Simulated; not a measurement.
## Sr_i (8-fold void) (−1) in a 54-atom cell of SrO (Fm-3m)

How does the lattice of SrO (Fm-3m) respond to Sr_i (8-fold void) at charge −1, and which states lie at the filling edge? The model is a cell of 54 host atoms with 1 Sr put in.

Program: an electronic-structure code. Level of theory: plane-wave PAW DFT, r2SCAN and PBEsol; relaxation and single points of a defect supercell at fixed charge in a uniform background. Results are calculated unless marked as measured.

## 1. Set-up

The cell holds 55 atoms: 28 Sr and 27 O. Cell: a = 10.947 Å, b = 10.947 Å, c = 10.947 Å, α = 60.0°, β = 60.0°, γ = 60.0°. It derives from SrO (space group Fm-3m). Nearest the centre at fractional (0.250, 0.250, 0.917): Sr55 at 0.00 Å, O26 at 2.23 Å, Sr1 at 2.23 Å, Sr11 at 2.23 Å, O20 at 2.23 Å, Sr23 at 2.23 Å, O8 at 2.23 Å, O30 at 2.23 Å. The cell carries charge −1.

Structure file:

```xyz
55
Lattice="0.0000 7.7404 7.7404 7.7404 0.0000 7.7404 7.7404 7.7404 0.0000" Properties=species:S:1:pos:R:3 pbc="T T T"
Sr    2.5801    2.5801    2.5801
O     0.0000    0.0000    0.0000
Sr    5.1603    5.1603    2.5801
O     2.5801    2.5801    0.0000
Sr    7.7404    7.7404    2.5801
O     5.1603    5.1603    0.0000
Sr    5.1603    2.5801    5.1603
O     2.5801    0.0000    2.5801
Sr    7.7404    5.1603    5.1603
O     5.1603    2.5801    2.5801
Sr   10.3205    7.7404    5.1603
O     7.7404    5.1603    2.5801
Sr    7.7404    2.5801    7.7404
O     5.1603    0.0000    5.1603
Sr   10.3205    5.1603    7.7404
O     7.7404    2.5801    5.1603
Sr   12.9007    7.7404    7.7404
O    10.3205    5.1603    5.1603
Sr    2.5801    5.1603    5.1603
O     0.0000    2.5801    2.5801
Sr    5.1603    7.7404    5.1603
O     2.5801    5.1603    2.5801
Sr    7.7404   10.3205    5.1603
O     5.1603    7.7404    2.5801
Sr    5.1603    5.1603    7.7404
O     2.5801    2.5801    5.1603
Sr    7.7404    7.7404    7.7404
O     5.1603    5.1603    5.1603
Sr   10.3205   10.3205    7.7404
O     7.7404    7.7404    5.1603
Sr    7.7404    5.1603   10.3205
O     5.1603    2.5801    7.7404
Sr   10.3205    7.7404   10.3205
O     7.7404    5.1603    7.7404
Sr   12.9007   10.3205   10.3205
O    10.3205    7.7404    7.7404
Sr    2.5801    7.7404    7.7404
O     0.0000    5.1603    5.1603
Sr    5.1603   10.3205    7.7404
O     2.5801    7.7404    5.1603
Sr    7.7404   12.9007    7.7404
O     5.1603   10.3205    5.1603
Sr    5.1603    7.7404   10.3205
O     2.5801    5.1603    7.7404
Sr    7.7404   10.3205   10.3205
O     5.1603    7.7404    7.7404
Sr   10.3205   12.9007   10.3205
O     7.7404   10.3205    7.7404
Sr    7.7404    7.7404   12.9007
O     5.1603    5.1603   10.3205
Sr   10.3205   10.3205   12.9007
O     7.7404    7.7404   10.3205
Sr   12.9007   12.9007   12.9007
O    10.3205   10.3205   10.3205
Sr    9.0305    9.0305    3.8702
```

Known beforehand: the electronic dielectric constant, 3.86, and the static one, 21.43, computed on the host (DFPT, PBEsol, on the r2SCAN cell), and a cell off the functional's own equilibrium shifts the ionic part.

The cell's shortest repeat is 10.9 Å.

The run is spin-polarised, with the moment locked to 1 μB.

## 2. Relaxing the atoms, r2SCAN

Random displacements of about 0.05 Å break the site symmetry at the start, so that the relaxation can reach a distorted minimum if there is one. Forces are taken at one point at (¼, ¼, ¼). The cell holds 1 electron more than the neutral one, with a uniform background that keeps it neutral on the whole. The electron count is odd, so at least one spin is unpaired; this run locks the moment at 1 μB.

The input, qm1_M1.relax/input.yaml:

```yaml
crystal:
  lattice:
    - [0.0, 2.58013597, 2.58013597]
    - [2.58013597, 0.0, 2.58013597]
    - [2.58013597, 2.58013597, 0.0]
  atoms:
    - { symbol: Sr, position: [0.5, 0.5, 0.5] }
    - { symbol: O, position: [0.0, 0.0, 0.0] }
  supercell: [3, 3, 3]
  defects: [{ interstitial: { symbol: Sr, position: [0.25, 0.25, 0.916667] } }]
total_charge: -1
basis:
  ecutwfc: 500
  xc_grid: 2
hamiltonian:
  xc: r2scan
  pseudopotentials: { kind: paw, paw: { folder: soft_1 } }
kpoints:
  mp_grid: { grid: [1, 1, 1], shift: [0.25, 0.25, 0.25] }
magnetization:
  spin_polarized: true
  initial_magnetization: 1
  spin_locking: { lock_magnetization: hard }
scf:
  occupations: { method: fixed }
  max_iter: 80
output:
  forces: true
  charged_corrections: { epsilon: 3.86, static_epsilon: 21.43 }
relax:
  f_tol: 0.02
  max_steps: 80
  random_displacement: { amplitude: 0.05, seed: 9650 }
checkpoint:
  write: "../qm1_M1.relax.run"
  compress: false
  write_wavefunctions: true
  write_every: 100000
```

Run with:

```console
$ dft run input.yaml --threads 8 --pin off --max-ram 15073MiB --backend cpu --events-out ev --progress --plain --runs-dir out
```

Numbers of over 12 decimals in the logs are rounded to 6 here.

Log:

```text
[... repeated set-up lines and file paths are left out, and long positions are rounded to six places ...]
Warning: This run holds its total moment fixed (magnetization.spin_locking.lock_magnetization: hard) and mixes its density by anderson or broyden (scf.mixing.algorithm, typed or taken by auto). [...]
Engine: dft, aarch64-unknown-linux-gnu
Pseudopotentials: kind: paw
Pseudopotential: Sr, paw, valence charge 10, recommended cutoff 500 eV (meta_gga), soft_1/Sr.paw
Pseudopotential: O, paw, valence charge 6, recommended cutoff 500 eV (meta_gga), soft_1/O.paw
Functional definition: r2SCAN
  parameter k0 = 0.174
  parameter k1 = 0.065
  parameter a1 = 4.9479
  exchange = r2scan_x(k0 = k0, k1 = k1, a1 = a1)
  correlation = r2scan_c
Crystal: 55 atoms, lattice volume = 927.516 Å³
Basis set: ecut = 500 eV, 23505 PW (Γ), exchange–correlation on 160×160×160 points (8 copies of the dense FFT grid, shifted against one another)
Bands: 277, of which v1, the nominal top of the filled ones, is band 222 counted from 1 (221 counted from 0)
Symmetry: 1 space group operations
k-points: 1
Non-local potential: Sr, projectors of the file, l = 0: 3, l = 1: 2, l = 2: 2
Non-local potential: O, projectors of the file, l = 0: 2, l = 1: 2, l = 2: 1
PAW form: soft (Blöchl's): semilocal exchange-correlation on the pseudo side does not see the compensation charge
PAW frozen core: Sr, regenerated for the run's functional (the file was generated under x = pbe(κ = 0.804, μ = 0.219515), c = pbe(β = 0.066725))
PAW frozen core: O, regenerated for the run's functional (the file was generated under x = pbe(κ = 0.804, μ = 0.219515), c = pbe(β = 0.066725))
PAW one-centre angular grid: Sr, 302 points (default); XC on 160 Gauss nodes
PAW one-centre angular grid: O, 302 points (default); XC on 160 Gauss nodes
Initial density: superposition of atomic densities (chi_scale 0.1, normalization cell, long waves kept (reshape's long-wave potential 0.24 eV rms))
Starting moments: Σ|m| = 1 μB on 55 of 55 sites
Initial wavefunctions: pseudopotential atomic-orbital guess
Functional: x = r2scan, c = r2scan; τ floored in thin density (d = 2e-4 eV/Å³)
SCF iter   1: F=—  HF=-114975.854007 eV  |F-HF|=—  |Δ(HF+E_count)|=         —  Δρ=4.90e-2 (↑4.71e-2 ↓4.90e-2)  dr2=1.47e2  dr2_τ=1.29e0  dr2_m=7.71e-2  M=1.000 μB ∫|m|=1.069 μB  β_m=1.20  ethr=3.10e-3  ⟨swp⟩=10.0  Hψ=3260  notcnv=0  defer=104
preconditioner: auto → Resta (q_TF=auto, 2.412 Å⁻¹)  ε∞=3.3  [insulator: Δε(μ)=0.030 eV  Ē_g=15.716 eV  n_scr=228 (ndim 8)  ℏωp=23.8 eV  f_vac=0.000  ε∞_Penn≈3.3]
spin=Collinear: Resta preconditioning applied to the charge; magnetization (m = ρ↑ − ρ↓) channel mixes plain (no charge-response kernel on spin).
SCF iter   2: F=—  HF=-114957.238586 eV  |F-HF|=—  |Δ(HF+E_count)|=    1.86e1  Δρ=1.67e-2 (↑1.67e-2 ↓1.61e-2)  dr2=1.72e1  dr2_τ=5.26e-1  dr2_m=1.35e-1  M=1.000 μB ∫|m|=1.202 μB  β_m=1.20  ethr=3.10e-3  ⟨swp⟩=9.0  Hψ=1884  notcnv=0  defer=108  κ⁻¹=1.0e0(r=1)
SCF iter   3: F=—  HF=-114957.539136 eV  |F-HF|=—  |Δ(HF+E_count)|=   3.01e-1  Δρ=1.02e-2 (↑1.01e-2 ↓1.02e-2)  dr2=5.45e0  dr2_τ=4.47e-2  dr2_m=1.57e-2  M=1.000 μB ∫|m|=1.249 μB  β_m=1.20  ethr=3.10e-3  ⟨swp⟩=5.0  Hψ=914  notcnv=0  defer=106  κ⁻¹=3.3e-2(r=2)
SCF iter   4: F=—  HF=-114958.746629 eV  |F-HF|=—  |Δ(HF+E_count)|=    1.21e0  Δρ=5.59e-3 (↑5.53e-3 ↓5.59e-3)  dr2=1.33e0  dr2_τ=1.03e-2  dr2_m=7.15e-3  M=1.000 μB ∫|m|=1.186 μB  β_m=1.20  ethr=1.23e-3  ⟨swp⟩=5.5  Hψ=800  notcnv=0  defer=106  κ⁻¹=7.0e-3(r=3)
SCF iter   5: F=—  HF=-114959.003436 eV  |F-HF|=—  |Δ(HF+E_count)|=   2.57e-1  Δρ=3.10e-3 (↑3.03e-3 ↓3.10e-3)  dr2=3.73e-1  dr2_τ=4.26e-3  dr2_m=1.22e-3  M=1.000 μB ∫|m|=1.133 μB  β_m=1.20  ethr=3.01e-4  ⟨swp⟩=4.5  Hψ=663  notcnv=0  defer=107  κ⁻¹=1.6e-3(r=4)
SCF iter   6: F=—  HF=-114959.062022 eV  |F-HF|=—  |Δ(HF+E_count)|=   5.86e-2  Δρ=1.23e-3 (↑1.19e-3 ↓1.23e-3)  dr2=3.55e-2  dr2_τ=7.17e-4  dr2_m=7.07e-4  M=1.000 μB ∫|m|=1.129 μB  β_m=1.20  ethr=8.43e-5  ⟨swp⟩=5.5  Hψ=1158  notcnv=0  defer=107  κ⁻¹=2.5e-4(r=5)
SCF iter   7: F=—  HF=-114959.070292 eV  |F-HF|=—  |Δ(HF+E_count)|=   8.27e-3  Δρ=7.49e-4 (↑7.44e-4 ↓7.49e-4)  dr2=1.35e-2  dr2_τ=2.30e-4  dr2_m=5.63e-5  M=1.000 μB ∫|m|=1.135 μB  β_m=1.20  ethr=8.01e-6  ⟨swp⟩=5.0  Hψ=885  notcnv=0  defer=107  κ⁻¹=5.5e-5(r=6)
SCF iter   8: F=—  HF=-114959.077049 eV  |F-HF|=—  |Δ(HF+E_count)|=   6.76e-3  Δρ=2.58e-4 (↑2.58e-4 ↓2.52e-4)  dr2=1.77e-3  dr2_τ=4.53e-5  dr2_m=1.95e-5  M=1.000 μB ∫|m|=1.136 μB  β_m=1.20  ethr=3.05e-6  ⟨swp⟩=3.5  Hψ=907  notcnv=0  defer=107  κ⁻¹=1.2e-5(r=7)
SCF iter   9: F=—  HF=-114959.079810 eV  |F-HF|=—  |Δ(HF+E_count)|=   2.76e-3  Δρ=9.64e-5 (↑9.64e-5 ↓9.54e-5)  dr2=1.71e-4  dr2_τ=5.51e-6  dr2_m=1.55e-6  M=1.000 μB ∫|m|=1.134 μB  β_m=1.20  ethr=4.00e-7  ⟨swp⟩=3.5  Hψ=1005  notcnv=0  defer=107  κ⁻¹=1.9e-6(r=8)
SCF iter  10: F=—  HF=-114959.079916 eV  |F-HF|=—  |Δ(HF+E_count)|=   1.06e-4  Δρ=6.02e-5 (↑6.02e-5 ↓5.96e-5)  dr2=5.67e-5  dr2_τ=1.86e-6  dr2_m=6.27e-7  M=1.000 μB ∫|m|=1.133 μB  β_m=1.20  ethr=3.86e-8  ⟨swp⟩=2.5  Hψ=842  notcnv=0  defer=107  κ⁻¹=3.1e-6(r=8)
SCF iter  11: F=—  HF=-114959.079966 eV  |F-HF|=—  |Δ(HF+E_count)|=   5.06e-5  Δρ=3.03e-5 (↑2.38e-5 ↓3.03e-5)  dr2=1.52e-5  dr2_τ=3.16e-7  dr2_m=4.66e-7  M=1.000 μB ∫|m|=1.133 μB  β_m=1.20  ethr=1.28e-8  ⟨swp⟩=4.0  Hψ=902  notcnv=0  defer=107  κ⁻¹=1.5e-6(r=8)
SCF iter  12: F=—  HF=-114959.079974 eV  |F-HF|=—  |Δ(HF+E_count)|=   7.57e-6  Δρ=2.43e-5 (↑1.66e-5 ↓2.43e-5)  dr2=1.25e-5  dr2_τ=1.29e-7  dr2_m=2.69e-7  M=1.000 μB ∫|m|=1.132 μB  β_m=1.20  ethr=2.26e-9  ⟨swp⟩=7.0  Hψ=1844  notcnv=0  κ⁻¹=9.8e-7(r=8)
SCF iter  13: F=—  HF=-114959.079976 eV  |F-HF|=—  |Δ(HF+E_count)|=   2.24e-6  Δρ=1.73e-5 (↑1.32e-5 ↓1.73e-5)  dr2=7.92e-6  dr2_τ=6.49e-8  dr2_m=8.20e-8  M=1.000 μB ∫|m|=1.132 μB  β_m=1.20  ethr=2.26e-9  ⟨swp⟩=3.0  Hψ=2065  notcnv=0  κ⁻¹=1.4e-6(r=8)
SCF iter  14: F=-114959.079976 eV  HF=-114959.079976 eV  |F-HF|=3.21e-8  |Δ(HF+E_count)|=   1.11e-7  Δρ=7.25e-6 (↑7.25e-6 ↓6.00e-6)  dr2=1.35e-6  dr2_τ=1.99e-8  dr2_m=3.81e-8  M=1.000 μB ∫|m|=1.131 μB  ethr=1.79e-9  ⟨swp⟩=8.0  Hψ=1979  notcnv=0
SCF 1 converged in 14 iterations: F = -114959.079976 eV  dr2 = 1.35e-6
  greatest PAW one-centre occupation: 0.990 electrons in one spin orbital (limit 2), on the Sr atom at site 54 (counted from 0), in its partial waves of l = 0
relax step   1: F+E_penalty+E_count = -114959.07997642 eV  Δ(F+E_penalty+E_count) = +0.000e0 eV  max|allowed force component| = 6.394e0 eV/Å  Δτ_max = 0.0000 Å  (14 SCF iters, dr2 threshold 1.00e-5 eV, accepted)
[... the SCF cycles and remarks between the steps are left out from here to the last step ...]
[...]
relax step   7: F+E_penalty+E_count = -114966.37440926 eV  Δ(F+E_penalty+E_count) = -2.578e-3 eV  max|allowed force component| = 8.858e-2 eV/Å  Δτ_max = 0.0847 Å  (10 SCF iters, dr2 threshold 6.33e-7 eV, accepted)
relax step   8: F+E_penalty+E_count = -114966.38059320 eV  Δ(F+E_penalty+E_count) = -6.184e-3 eV  max|allowed force component| = 1.641e-2 eV/Å  Δτ_max = 0.0358 Å  (7 SCF iters, dr2 threshold 1.62e-6 eV, accepted)
iter 1 solved again at ethr=2.28e-10 eV; its pass at ethr=3.10e-3 eV (dr2=1.01e-6 eV) is discarded
SCF iter   1: F=—  HF=-114966.380593 eV  |F-HF|=—  |Δ(HF+E_count)|=         —  Δρ=7.05e-6 (↑7.05e-6 ↓6.99e-6)  dr2=1.01e-6  dr2_τ=2.35e-8  dr2_m=6.80e-9  M=1.000 μB ∫|m|=1.146 μB  β_m=1.20  ethr=2.28e-10  ⟨swp⟩=1.0  Hψ=1350  notcnv=0  defer=105
SCF iter   2: F=—  HF=-114966.380593 eV  |F-HF|=—  |Δ(HF+E_count)|=   1.57e-7  Δρ=5.12e-6 (↑5.08e-6 ↓5.12e-6)  dr2=5.51e-7  dr2_τ=1.15e-8  dr2_m=4.15e-10  M=1.000 μB ∫|m|=1.146 μB  β_m=1.20  ethr=2.28e-10  ⟨swp⟩=2.0  Hψ=463  notcnv=0  defer=105  κ⁻¹=1.0e0(r=1)
SCF iter   3: F=—  HF=-114966.380593 eV  |F-HF|=—  |Δ(HF+E_count)|=   3.16e-7  Δρ=1.55e-6 (↑1.55e-6 ↓1.52e-6)  dr2=8.75e-8  dr2_τ=8.27e-10  dr2_m=2.48e-9  M=1.000 μB ∫|m|=1.146 μB  β_m=1.20  ethr=2.26e-11  ⟨swp⟩=3.0  Hψ=1932  notcnv=0  κ⁻¹=4.1e-2(r=2)
SCF iter   4: F=—  HF=-114966.380593 eV  |F-HF|=—  |Δ(HF+E_count)|=   1.26e-8  Δρ=8.38e-7 (↑8.28e-7 ↓8.38e-7)  dr2=3.55e-8  dr2_τ=1.70e-10  dr2_m=4.81e-10  M=1.000 μB ∫|m|=1.146 μB  β_m=1.20  ethr=1.98e-11  ⟨swp⟩=4.0  Hψ=1173  notcnv=0  κ⁻¹=2.9e-2(r=3)
SCF iter   5: F=-114966.380593 eV  HF=-114966.380593 eV  |F-HF|=4.07e-10  |Δ(HF+E_count)|=   9.60e-9  Δρ=3.83e-7 (↑3.83e-7 ↓3.81e-7)  dr2=3.87e-9  dr2_τ=6.32e-11  dr2_m=8.77e-11  M=1.000 μB ∫|m|=1.146 μB  ethr=8.01e-12  ⟨swp⟩=4.0  Hψ=1395  notcnv=0
SCF 9 converged in 5 iterations: F = -114966.380593 eV  dr2 = 3.87e-9
relax step   9: F+E_penalty+E_count = -114966.38059346 eV  Δ(F+E_penalty+E_count) = -2.658e-7 eV  max|allowed force component| = 1.656e-2 eV/Å  Δτ_max = 0.0000 Å  (5 SCF iters, accepted)
NSCF: frozen V_eff on 1 k-points
the band table was solved once a step of the walk had ended and its energy, with any forces and stress, was formed, with the checks that follow a solve (2974 applications of the Hamiltonian). They found nothing against the state; [...]
iter 1 solved again at ethr=1.00e-12 eV; its pass at ethr=3.10e-3 eV (dr2=4.02e-9 eV) is discarded
SCF iter   1: F=—  HF=-114966.380593 eV  |F-HF|=—  |Δ(HF+E_count)|=         —  Δρ=3.83e-7 (↑3.83e-7 ↓3.81e-7)  dr2=3.89e-9  dr2_τ=6.36e-11  dr2_m=8.76e-11  M=1.000 μB ∫|m|=1.146 μB  β_m=1.20  ethr=1.00e-12  ⟨swp⟩=2.0  Hψ=1977  notcnv=0
SCF iter   2: F=-114966.380593 eV  HF=-114966.380593 eV  |F-HF|=7.86e-10  |Δ(HF+E_count)|=  6.26e-10  Δρ=2.75e-7 (↑2.72e-7 ↓2.75e-7)  dr2=2.29e-9  dr2_τ=2.49e-11  dr2_m=7.86e-12  M=1.000 μB ∫|m|=1.146 μB  ethr=1.00e-12  ⟨swp⟩=2.0  Hψ=949  notcnv=0
SCF 10 converged in 2 iterations: F = -114966.380593 eV  dr2 = 2.29e-9
NSCF: frozen V_eff on 1 k-points
the band table was solved once a step of the walk had ended and its energy, with any forces and stress, was formed, with the checks that follow a solve (1948 applications of the Hamiltonian). They found nothing against the state; [...]
SCF converged after 2 iterations
Stability not checked: this state was not tested for a lower state beside it, because the mixer in use, unlike msr1, does not test its closes by its own steps (another_mixer; see scf.mixing.algorithm and scf.lower_state_search)
Magnetization: 1.0000 μB (222.0000 up, 221.0000 down)
Absolute magnetization: 1.1410 μB (∫|ρ↑−ρ↓|, with the PAW one-centre terms)
Spin contamination: 0.0017 ħ² per cell (⟨S²⟩ above its minimum at these occupations)
Per-site moments (μB) at R_I (Å): [(0.015276, 0.987245), (-0.00135342, 0.983965), (0.00895028, 1.051120), [... 52 left out ...]
Free energy (F): -114966.380593 eV
Harris-Foulkes:  -114966.380593 eV  (|F-HF|=7.86e-10)
Internal energy: -114966.380593 eV  (E = F + TS)
E sigma→0 (E₀):  -114966.380593 eV
Fermi energy:    11.874227 (↑ 11.874227, ↓ 11.829393) eV
--- Per-component energies (eV) ---
  E_band       = -1843.530389
  E_kinetic    = 11242.698486
  E_local      = -24338.662594  (includes V_loc(G=0)·N_el)
  E_nonlocal   = 7901.488825
  E_hartree    = 6490.488224
  E_xc         = -6613.229505
  E_vxc        = -7644.450191  (∫ρ·V_xc dr)
  E_paw        = -80373.093279  (= ΣΔE_a)
  E_vpaw       = -2421.104569  (= ΣTr[D̂ρ^β])
  E_aug_tail   = 0.007358  (compensation charges beyond the density's cutoff)
  E_vtau       = 435.515638  (kinetic-family band-sum trace: ∫τ·v_τ [+ j·A + Jᵃ·Aᵃ] dr)
  E_ewald      = -29271.126685
  E_core_change = -4.951424  (= ΣΔE_core)
  E_smearing   = -0.000000  (= −TS)
  E_closure    = 0.000000  (closes the sum)
  E_deformation_potential = -19.163364  (in the stress; not in F)
  Σ components = -114966.380593   (vs F -114966.380593, Δ=0.00e0)
--- Forces (eV/Å), atoms counted from 1 ---
  atom   1  Sr     0.00089735     0.00781202     0.01223114
  atom   2  O      0.00477399     0.00156492    -0.00037533
  [... 2 atoms left out ...]
  atom   5  Sr    -0.00079472     0.00471914     0.00139269
  [... 2 atoms left out ...]
  atom   8  O     -0.00331775     0.00460979     0.00961286
  [... 1 atom left out ...]
  atom  10  O      0.00314488     0.00420331    -0.00038028
  atom  11  Sr     0.00508356    -0.00840205    -0.00572749
  [... 8 atoms left out ...]
  atom  20  O      0.00293336    -0.01655535     0.00413574
  [... 2 atoms left out ...]
  atom  23  Sr    -0.00421022    -0.00355605     0.00159487
  [... 2 atoms left out ...]
  atom  26  O      0.00138267    -0.00158482    -0.00841306
  [... 3 atoms left out ...]
  atom  30  O     -0.00448324     0.01647817    -0.00618733
  [... 24 atoms left out ...]
  atom  55  Sr     0.00562042    -0.00516445    -0.01375965
  max |Σ_I F_I| component: 4.48e-3 eV/Å
--- Charged-cell corrections in eV (Makov–Payne, q = -1.000 e, ε = 21.430) ---
  F (periodic)     = -114966.380593  (uncorrected; the corrections below are reported, never added to it)
  E_corr1          = +0.099502  (monopole, q²α_M/2εL)
  F Makov-Payne    = -114966.281091  (F + E_corr1; no measured alignment; for a localised charge, not one spread in a band: unchecked)
  no potential alignment in this run, which stands beside a crystal: run the host's input off dft write-host-input, and read the two finished runs by dft place-levels (neither reads a slab, a wire or a sheet, whose cell leaves a vacuum)
--- Band table (eV) ---
  k-point 0 ↑: bands = ["-26.3587", "-25.8740", "-25.8623", "-25.8568", [... 269 left out ...] "15.9490", "15.9962", "16.0226", "16.0429"]
  k-point 0 ↓: bands = ["-26.3286", "-25.8531", "-25.8421", "-25.8361", [... 269 left out ...] "15.9939", "16.0242", "16.0655", "16.0871"]
--- Relaxed structure (9 steps of the walk, 9 accepted, 0 SCFs on fresh bases) ---
  F+E_penalty+E_count = -114966.38059346 eV   max|allowed force component| = 1.656e-2 eV/Å
  atoms:
    - { symbol: Sr, position: [0.148327, 0.151598, 0.214605] }
    - { symbol: O, position: [-0.003148, -0.002992, -0.000240] }
    [... 2 atoms left out ...]
    - { symbol: Sr, position: [0.153114, 0.146269, 0.818716] }
    [... 2 atoms left out ...]
    - { symbol: O, position: [-0.010649, 0.332003, 0.012069] }
    [... 1 atom left out ...]
    - { symbol: O, position: [-0.001137, 0.334071, 0.338498] }
    - { symbol: Sr, position: [0.153800, 0.549260, 0.818277] }
    [... 8 atoms left out ...]
    - { symbol: O, position: [0.333148, -0.010911, -0.001226] }
    [... 2 atoms left out ...]
    - { symbol: Sr, position: [0.549766, 0.151860, 0.813766] }
    [... 2 atoms left out ...]
    - { symbol: O, position: [0.334031, 0.346235, -0.001861] }
    [... 3 atoms left out ...]
    - { symbol: O, position: [0.346586, 0.333234, 0.654103] }
    [... 24 atoms left out ...]
    - { symbol: Sr, position: [0.250275, 0.250505, 0.914907] }
```

Run time: 9.3 min. Hardware: 8 threads of Arm Neoverse N1, shared host; peak memory 4 GiB; 58 min of CPU time.

Step by step:

```
step  energy less that of the first step (eV)  largest force component (eV/Å)
   1                                   0.0000                          6.3945
   2                                  -5.0137                          2.5583
   3                                  -7.1116                          0.6428
   4                                  -7.1489                          0.5105
   5                                  -7.2727                          0.1682
   6                                  -7.2919                          0.0764
   7                                  -7.2944                          0.0886
   8                                  -7.3006                          0.0164
   9                                  -7.3006                          0.0166
```

The atoms that moved most (Å, from the sites as typed, ahead of the random displacement, the mean shift of all atoms taken out):

```
atom      dx      dy      dz  length
Sr11   0.270  -0.219   0.274   0.443
 Sr5  -0.266  -0.221  -0.270   0.439
Sr23  -0.261   0.230   0.263   0.437
 Sr1   0.259   0.226  -0.266   0.435
 O26   0.090  -0.012   0.098   0.134
  O8   0.088   0.008  -0.100   0.134
 O30  -0.093   0.002   0.095   0.133
 O20  -0.089  -0.014  -0.093   0.130
```

The largest force component ends at 0.0166 eV/Å, within the tolerance of 0.02 eV/Å. The energy fell by 7.30 eV, counted from the randomly displaced start.

Neighbours of Sr55 at the end:

```
atom  distance (Å)
 O30         2.333
  O8         2.334
 O20         2.338
 O26         2.349
 Sr5         2.660
Sr11         2.671
Sr23         2.677
 Sr1         2.679
```

[end of part 1 of 2]

[Logs are printed without paths, hosts, clocks, repeated set-up lines and the standing remarks that a program may print on its own settings, such as how far it seeks lower states.]

[Hosts, paths, dates, database ids (printed as entryN), source tags and the programs' standing remarks are cut or masked in the printed files.]

[A defect's name tells the site on which it was built; relaxed atoms can leave that site.]

[For some hosts the program warned that the k-mesh of the response run may be too coarse for force constants and the static dielectric constant; such warnings are not shown here.]
